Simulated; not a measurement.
# MnN: which magnetic order is lowest

Does MnN prefer parallel or opposed moments?

Program: an electronic-structure code. Level of theory: LDA; plane-wave spin-polarised DFT, collinear, default PAW files, self-consistent single point. Results are calculated unless marked as measured.

Report form: the programs' logs are mostly left out.

In doubt: warnings of the run leave room for a lower electronic state (steps 5, 6, 7), so energies may not be the lowest and differences between runs may mislead.

### 1. The starting structure

Symmetry: P6_3mc, No. 186, hexagonal system. The conventional cell has a = 2.951 Å, b = 2.951 Å, c = 5.279 Å, α = 90.00°, β = 90.00°, γ = 120.00°. Mn has 4 N at 1.87 Å nearest. N has 4 Mn at 1.87 Å nearest. Farther neighbours and most contacts between anions are not listed.

As a file:

```cif
data_structure
_symmetry_space_group_name_H-M 'P6_3mc'
_symmetry_Int_Tables_number 186
_cell_length_a 2.9508
_cell_length_b 2.9508
_cell_length_c 5.2792
_cell_angle_alpha 90.000
_cell_angle_beta 90.000
_cell_angle_gamma 120.000
_cell_volume 39.81
loop_
_atom_site_label
_atom_site_type_symbol
_atom_site_symmetry_multiplicity
_atom_site_Wyckoff_symbol
_atom_site_fract_x
_atom_site_fract_y
_atom_site_fract_z
_atom_site_occupancy
Mn1 Mn 2 b 0.66667 0.33333 0.98777 1
N1 N 2 b 0.66667 0.33333 0.63423 1
```

### 2. Order 1, typed as ferro ++

A self-consistent run from these starting moments shows which magnetic state they lead to.

All moments start parallel, the simplest order.

File input.yaml:

```yaml
crystal:
  lattice:
    - [2.9507624969, 0.0, 0.0]
    - [-1.4753812484, 2.5554352828, 0.0]
    - [0.0, 0.0, 5.279154]
  atoms:
    - { symbol: Mn, position: [0.66666667, 0.33333333, 0.987772], spin: 4.5 }
    - { symbol: Mn, position: [0.33333333, 0.66666667, 0.487772], spin: 4.5 }
    - { symbol: "N", position: [0.66666667, 0.33333333, 0.634228] }
    - { symbol: "N", position: [0.33333333, 0.66666667, 0.134228] }
magnetization:
  spin_polarized: true
kpoints:
  mp_grid: { grid: [10, 10, 4] }
hamiltonian:
  xc: lda
scf:
  occupations: { method: fermi_dirac, width: 0.02 }
checkpoint:
  write: ground.run
  compress: false
  write_wavefunctions: false
  write_every: 100000
```

The run is started by

```console
$ dft run input.yaml --threads 2 --pin off --max-ram 5120MiB --backend cpu --events-out ev --progress --plain --runs-dir out
```

Elapsed: 7.3 s, on 2 threads of Arm Neoverse V1, shared host; peak memory 0.39 GiB.

Site moment by atom:

```
atom  site moment (μB)
 Mn1              1.04
 Mn2              1.04
  N3             -0.04
  N4             -0.04
```

The run ends ferromagnetic, with moments up to 1.04 μB.

### 3. Order 2, typed as antiferro +−

Opposed moments come next; the k mesh has the same density, so that energies compare.

input.yaml: that of step 2 with these lines changed.

```diff
@@ -7,3 +7,3 @@
     - { symbol: Mn, position: [0.66666667, 0.33333333, 0.987772], spin: 4.5 }
-    - { symbol: Mn, position: [0.33333333, 0.66666667, 0.487772], spin: 4.5 }
+    - { symbol: Mn, position: [0.33333333, 0.66666667, 0.487772], spin: -4.5 }
     - { symbol: "N", position: [0.66666667, 0.33333333, 0.634228] }
```

It took 18 s on 2 threads; peak memory 0.42 GiB.

Site moment by atom:

```
atom  site moment (μB)
 Mn1              1.04
 Mn2              1.04
  N3             -0.04
  N4             -0.04
```

The run ends ferromagnetic, with moments up to 1.04 μB; some typed moments turned over.

### 4. Run 3 (antiferro q=(0,1/2,0) +−+−)

Wavevectors q are in fractions of the reciprocal vectors of the first cell as typed.

This order needs a doubled cell of 8 atoms.

input.yaml, the sections that differ from step 3:

```yaml
crystal:
  lattice:
    - [2.9507624969, 0.0, 0.0]
    - [-2.9507624968, 5.1108705656, 0.0]
    - [0.0, 0.0, 5.279154]
  atoms:
    - { symbol: Mn, position: [0.66666667, 0.166666665, 0.987772], spin: 4.5 }
    - { symbol: Mn, position: [0.66666667, 0.666666665, 0.987772], spin: -4.5 }
    - { symbol: Mn, position: [0.33333333, 0.333333335, 0.487772], spin: 4.5 }
    - { symbol: Mn, position: [0.33333333, 0.833333335, 0.487772], spin: -4.5 }
    - { symbol: "N", position: [0.66666667, 0.166666665, 0.634228] }
    - { symbol: "N", position: [0.66666667, 0.666666665, 0.634228] }
    - { symbol: "N", position: [0.33333333, 0.333333335, 0.134228] }
    - { symbol: "N", position: [0.33333333, 0.833333335, 0.134228] }
kpoints:
  mp_grid: { grid: [10, 5, 4] }
# magnetization, hamiltonian, scf, checkpoint: as in step 3
```

Wall time 22 s (2 threads); peak memory 0.57 GiB; 42 s of CPU time.

Site moment by atom:

```
atom  site moment (μB)
 Mn1              1.26
 Mn2             -1.26
 Mn3              1.26
 Mn4             -1.26
  N5             -0.04
  N6              0.04
  N7             -0.04
  N8              0.04
```

The run ends antiferromagnetic, with moments up to 1.26 μB, 9.79 meV an atom above the first run in free energy.

### 5. Run 4 (antiferro q=(0,1/2,1/2) +−+−)

The density is converged from the given moments; the state reached depends on that start.

The cell is doubled to 8 atoms to hold this order.

This run holds the same structure in another cell (c 5.279 → 6.048 Å, α 90.0 → 60.8°, β 90.0 → 104.1°).

input.yaml, the sections that differ from step 4:

```yaml
crystal:
  lattice:
    - [2.9507624969, 0.0, 0.0]
    - [-2.9507624968, 5.1108705656, 0.0]
    - [-1.4753812484, 2.5554352828, 5.279154]
  atoms:
    - { symbol: Mn, position: [0.66666667, 0.672780665, 0.987772], spin: 4.5 }
    - { symbol: Mn, position: [0.66666667, 0.172780665, 0.987772], spin: -4.5 }
    - { symbol: Mn, position: [0.33333333, 0.089447335, 0.487772], spin: 4.5 }
    - { symbol: Mn, position: [0.33333333, 0.589447335, 0.487772], spin: -4.5 }
    - { symbol: "N", position: [0.66666667, 0.849552665, 0.634228] }
    - { symbol: "N", position: [0.66666667, 0.349552665, 0.634228] }
    - { symbol: "N", position: [0.33333333, 0.266219335, 0.134228] }
    - { symbol: "N", position: [0.33333333, 0.766219335, 0.134228] }
kpoints:
  mp_grid: { grid: [9, 9, 9] }
# magnetization, hamiltonian, scf, checkpoint: as in step 4
```

Elapsed: 94 s, on 2 threads; peak memory 1.2 GiB.

The run ends antiferromagnetic, with moments up to 1.34 μB, 13.3 meV an atom above the first run in free energy.

### 6. Start 5: antiferro q=(0,0,1/2) +−+−

This order needs a doubled cell of 8 atoms.

This run holds the same structure in another cell (b 5.902 → 2.951 Å, c 6.048 → 10.558 Å, α 60.8 → 90.0°, β 104.1 → 90.0°).

input.yaml, the sections that differ from step 5:

```yaml
crystal:
  lattice:
    - [2.9507624969, 0.0, 0.0]
    - [-1.4753812484, 2.5554352828, 0.0]
    - [0.0, 0.0, 10.558308]
  atoms:
    - { symbol: Mn, position: [0.66666667, 0.33333333, 0.493886], spin: 4.5 }
    - { symbol: Mn, position: [0.66666667, 0.33333333, 0.993886], spin: -4.5 }
    - { symbol: Mn, position: [0.33333333, 0.66666667, 0.243886], spin: 4.5 }
    - { symbol: Mn, position: [0.33333333, 0.66666667, 0.743886], spin: -4.5 }
    - { symbol: "N", position: [0.66666667, 0.33333333, 0.317114] }
    - { symbol: "N", position: [0.66666667, 0.33333333, 0.817114] }
    - { symbol: "N", position: [0.33333333, 0.66666667, 0.067114] }
    - { symbol: "N", position: [0.33333333, 0.66666667, 0.567114] }
kpoints:
  mp_grid: { grid: [10, 10, 2] }
# magnetization, hamiltonian, scf, checkpoint: as in step 5
```

The job ended after 16 s (2 threads; peak memory 0.46 GiB; 30 s of CPU time).

The run ends antiferromagnetic, with moments up to 1.26 μB, 19.4 meV an atom above the first run in free energy.

### 7. Order 6, typed as antiferro q=(0,1/2,0) +−−+

This order needs a doubled cell of 8 atoms.

input.yaml, the sections that differ from step 6:

```yaml
crystal:
  lattice:
    - [2.9507624969, 0.0, 0.0]
    - [-2.9507624968, 5.1108705656, 0.0]
    - [0.0, 0.0, 5.279154]
  atoms:
    - { symbol: Mn, position: [0.66666667, 0.166666665, 0.987772], spin: 4.5 }
    - { symbol: Mn, position: [0.66666667, 0.666666665, 0.987772], spin: -4.5 }
    - { symbol: Mn, position: [0.33333333, 0.333333335, 0.487772], spin: -4.5 }
    - { symbol: Mn, position: [0.33333333, 0.833333335, 0.487772], spin: 4.5 }
    - { symbol: "N", position: [0.66666667, 0.166666665, 0.634228] }
    - { symbol: "N", position: [0.66666667, 0.666666665, 0.634228] }
    - { symbol: "N", position: [0.33333333, 0.333333335, 0.134228] }
    - { symbol: "N", position: [0.33333333, 0.833333335, 0.134228] }
kpoints:
  mp_grid: { grid: [10, 5, 4] }
# magnetization, hamiltonian, scf, checkpoint: as in step 6
```

Elapsed: 25 s, on 2 threads; peak memory 0.56 GiB.

The run ends antiferromagnetic, with moments up to 1.31 μB, 18.0 meV an atom above the first run in free energy.

### 8. The states side by side

Lowest of the starts tried; no proof of the ground state; «order kept» is no where a typed moment turned over or fell under 0.15 μB. Ranking, by row:

```
                 typed order        final state  order kept  energy over the lowest (meV an atom)  energy (meV a magnetic atom)  largest moment (μB)  net moment (μB a cell)  atoms
                    ferro ++      ferromagnetic         yes                                     0                             0                1.044                   2.382      4
                antiferro +-      ferromagnetic          no                                     0                             0                1.044                   2.382      4
  antiferro q=(0,1/2,0) +-+-  antiferromagnetic         yes                                 9.786                         19.57                1.261                       0      8
antiferro q=(0,1/2,1/2) +-+-  antiferromagnetic         yes                                 13.33                         26.65                1.339                       0      8
  antiferro q=(0,1/2,0) +--+  antiferromagnetic         yes                                 18.04                         36.07                1.314                       0      8
  antiferro q=(0,0,1/2) +-+-  antiferromagnetic         yes                                 19.45                          38.9                1.262                       0      8
```

### 9. Check by the couplings

Couplings from a run on the lowest state (constrained moments), the nearest shells, then any above a tenth of the largest J:

```
 pair  distance (Å)  mean J (meV)  range within the shell (meV)
Mn–Mn          2.95         -1.01                             0
Mn–Mn          3.14          1.00                             0
Mn–Mn          4.31       -0.0403                             0
Mn–Mn          5.11         0.824                             0
Mn–Mn          5.22         0.582                             0
Mn–Mn          5.28        -0.353                             0
Mn–Mn          5.90         0.475                             0
Mn–Mn          6.05         0.355                             0
Mn–Mn          6.69         0.132                             0
Mn–Mn          7.35         0.292                          0.33
Mn–Mn          7.81        -0.120                             0
Mn–Mn          7.88         0.132                             0
Mn–Mn          8.62        -0.159                             0
Mn–Mn          8.85         0.212                             0
```

With E = −Σ J e·e over ordered pairs, summed pair by pair out to 9.42 Å, the orders cost (meV a magnetic atom):

```
                 typed order  self-consistent  from the couplings
                    ferro ++              0.0                 0.0
  antiferro q=(0,1/2,0) +-+-             19.6                15.0
antiferro q=(0,1/2,1/2) +-+-             26.7                16.8
  antiferro q=(0,1/2,0) +--+             36.1                29.3
  antiferro q=(0,0,1/2) +-+-             38.9                27.2
```

### 10. Results

| Quantity | Value |
| --- | --- |
| lowest state found | ferromagnetic (typed ferro ++) |
| largest site moment in that state | 1.04 μB |
| net moment a cell in that state | 2.38 μB |
| next state | antiferromagnetic, 19.6 meV a magnetic atom higher |

What this shows: Of the runs that finished, the ferromagnetic state from the start «ferro ++» lies lowest, with moments up to 1.04 μB, 20 meV a magnetic atom below the next, an antiferromagnetic state. 1 of 6 starts lost or turned typed moments, so their energies belong to the state reached, not the one typed. The couplings rank the orders otherwise than the self-consistent runs; why was not tested.

Caveats: The k meshes of the cells are not all equivalent, which blurs small differences. Only free energies at a smearing of 0.02 eV are compared; with states at the Fermi level the differences shift at zero width. Only 5 distinct collinear end states were compared; further patterns, canted and longer-period orders are not in the ranking. The cell is a computed entry of a database, at its computed volume; whether it is the phase that this substance takes at low temperature was not checked, so the results belong to this structure alone.

[Logs and program files are shortened in this print: banners, set-up blocks, solver, clock and traceback lines can be left out without a mark of their own.]

[Logs are printed without paths, hosts, clocks, repeated set-up lines and the standing remarks that a program may print on its own settings, such as how far it seeks lower states.]

[Hosts, paths, dates, database ids (printed as entryN), source tags and the programs' standing remarks are cut or masked in the printed files.]

[Where a cell is said to come from a database of computed structures, the database is the Materials Project.]
